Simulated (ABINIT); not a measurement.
GaP (P6_3mc), treated twice.

It takes space group P6_3mc (No. 186, hexagonal). The conventional cell has a = 3.842 Å, b = 3.842 Å, c = 6.333 Å, α = 90.00°, β = 90.00°, γ = 120.00°. Nearest to Ga lie 4 P at 2.36 to 2.37 Å. Nearest to P lie 4 Ga at 2.36 to 2.37 Å. Farther neighbours are not listed.

```xyz
4
Lattice="3.8417 0.0000 0.0000 -1.9209 3.3270 0.0000 0.0000 0.0000 6.3329" Properties=species:S:1:pos:R:3 pbc="T T T"
Ga    1.9209    1.1090    3.1668
Ga    0.0000    2.2180    0.0003
P     1.9209    1.1090    5.5346
P     0.0000    2.2180    2.3682
```

The cell and positions are those that the Materials Project relaxed with its own functionals (PBE, PBE+U or r2SCAN), kept fixed. This is not the form that GaP usually takes at ambient conditions.

The first (ABINIT, G0W0 on LDA, norm-conserving files, 3×3×2 mesh, 87 bands, screening to 108.8 eV, Godby-Needs plasmon pole) moved the gap on the mesh from 1.19 eV to 2.21 eV.

What gap does the second give (ABINIT, QSGW on LDA, norm-conserving files, 3×3×2 mesh, 87 bands, screening to 108.8 eV, Godby-Needs plasmon pole, carried to self-consistency)?

2.46 eV, that is +0.25 eV from the first. Updating levels and orbitals weakens the screening, and without vertex terms the gap overshoots.

The 3×3×2 mesh is coarse for this cell, which bears on the long-range parts of exchange and screening.

In the updated screening the q = 0 part is built from Kohn-Sham bands under a rigid shift, the other q from the quasiparticle levels.

Measured cost of this study's runs, whether or not they are used above (ABINIT, LDA, GaP, 4 atoms, cutoff 45 Ha), all on 4 MPI ranks of Arm Neoverse V1, shared host:

| run | k-mesh | bands | screening cutoff | frequencies | runs | wall time |
| --- | --- | --- | --- | --- | --- | --- |
| SCF | 6×6×4 | – | – | – | 1 | 85 s |
| states at fixed density | 3×3×2 | 95 | – | – | 1 | 46 s |
| screening | 3×3×2 | 87 | 4 Ha | plasmon pole | 1 | 26 s |
| G0W0 self-energy | 3×3×2 | 87 | 4 Ha | plasmon pole | 1 | 5.1 s |
| QSGW self-energy, one cycle | 3×3×2 | 87 | 4 Ha | plasmon pole | 6 | 83 to 89 s each |
| screening, one cycle | 3×3×2 | 87 | 4 Ha | plasmon pole | 10 | 13 to 16 s each |

Each time is that of one step. Some steps read the files of earlier runs, which need not all be listed here.

[Paths, hosts, dates, memory and timing lines, banners, echoed tables and standing remarks are left out of the program output.]

[Logs are printed without paths, hosts, clocks, repeated set-up lines and the standing remarks that a program may print on its own settings, such as how far it seeks lower states.]

[Runs of the session that timed out or met a known fault of the program may be left out.]

[Hosts, paths, dates, database ids (printed as entryN), source tags and the programs' standing remarks are cut or masked in the printed files.]

[G0W0 gaps are taken among the corrected bands and points alone; a level outside them can change the order at an edge.]

[Where the unnamed code stands beside ABINIT at settings called matched, ABINIT's density can come from a denser mesh and the files from another edition; pairs whose starting gaps differed by over 0.03 eV were left out, so agreement reads better than it is.]
